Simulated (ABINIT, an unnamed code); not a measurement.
# RbCl: vibrational entropy S against temperature, fitted and tested on a withheld row

System: RbCl, 1 Rb and 1 Cl in the cell, space group Pm-3m. Cell as run: a = 3.785, b = 3.785, c = 3.785 Å, angles 90.0, 90.0, 90.0°, 2 atoms. From the study “RbCl (Pm-3m): the gap against temperature”.

Method: DFT LDA, scalar-relativistic, plane waves, PseudoDojo norm-conserving pseudopotentials (ABINIT 10.8.3). Settings shared by all rows: cutoff 24 Ha, 6×6×6 k-mesh, nonlocal form spherical harmonics, fixed occupations, 2×2×2 q-mesh, DOS mesh 12×12×12. Electron-phonon coupling alone, on the mass shell and without the expansion of the lattice, changes the 5.10 eV Kohn-Sham gap of RbCl (Pm-3m) by -116 meV at 0 K and by -348 meV at 300 K, in the last sum; the other sums gave -25, -68 and -85 meV at 0 K, so the value is not converged. These are harmonic frequencies at zero temperature: anharmonic shifts and linewidths and thermal expansion are left out. The q mesh stands for a supercell only 7.6 Å across, so branches between the solved wavevectors are rough. The structure comes from a database by way of an earlier relaxation and need not be the phase that is stable at ambient conditions.

Harmonic thermodynamic functions per atom, summed over the density of states scaled to three modes an atom; melting is ignored.

Results; the value marked ? is withheld:

```csv
temperature (K),vibrational entropy S (J/mol-atom/K)
0,0.00
50,7.52
100,19.50
200,35.08
300,44.86
400,51.91
500,57.42
600,61.94
700,?
800,69.08
900,72.02
1000,74.64
```

Q: What vibrational entropy S should the row at temperature = 700 K hold? Fit a suitable law to the other rows.

**Law.** At high temperature the harmonic entropy is S = 3R [ln(T/θ₀) + 1] + b/T², with kθ₀ the geometric mean of ħω, so S − 3R ln T is a straight line in 1/T² (3R = 24.943 J/(mol K), T in K). Only rows from 300 K up are used. In symbols, S − 3R ln T = c0 + c1 (10⁴/T²), with vibrational entropy S in J/mol-atom/K.

**Fit.** Least squares on 7 rows: the means are 0.0399084 for 10⁴/T² and -97.5912 for S − 3R ln T; the sums about the means are Sxx = 0.00797109 and Sxy = 0.0198531. So c1 = Sxy/Sxx = 2.4906 and c0 = -97.5912 − c1 × 0.0399084 = -97.6906.

```csv
temperature (K),10⁴/T²,S − 3R ln T,computed,fit,computed − fit
300,0.11111,-97.4117,44.86,44.858,0.002
400,0.0625,-97.5375,51.91,51.913,-0.003
500,0.04,-97.5935,57.42,57.422,-0.002
600,0.027778,-97.6212,61.94,61.940,0.000
800,0.015625,-97.6569,69.08,69.085,-0.005
900,0.012346,-97.6549,72.02,72.015,0.005
1000,0.01,-97.6629,74.64,74.637,0.003
```

The intercept is 3R (1 − ln θ₀), so θ₀ = exp(1 − c0/3R) = 137 K, or 94.9 cm⁻¹.

**Prediction.** At temperature = 700 K, 10⁴/T² = 0.020408, the fit gives S − 3R ln T = -97.6398, so the law predicts 65.766 J/mol-atom/K. The computed value is 65.77 J/mol-atom/K, within one unit of its last digit of the prediction. The row lies between fitted rows, so this is an interpolation.

Measured cost of this study's runs, whether or not they are used above (ABINIT, LDA, RbCl, 2 atoms, k-mesh 6×6×6, cutoff 24 Ha), on shared hosts:

| run | q-mesh | hardware | wall time |
| --- | --- | --- | --- |
| single point | – | 2 MPI ranks of Arm Neoverse N1 | 9.9 s |
| phonons by linear response | 2×2×2 | 2 MPI ranks of Arm Neoverse N1 | 6.2 min |
| phonon density of states | 2×2×2 | 1 thread of Arm Neoverse N1 | 2.8 s |

Each time is that of one step. Some steps read the files of earlier runs, which need not all be listed here.

[Host names and launcher messages were left out of these logs when they were recorded.]

[Logs are printed without paths, hosts, clocks, repeated set-up lines and the standing remarks that a program may print on its own settings, such as how far it seeks lower states.]

[Hosts, paths, dates, database ids (printed as entryN), source tags and the programs' standing remarks are cut or masked in the printed files.]
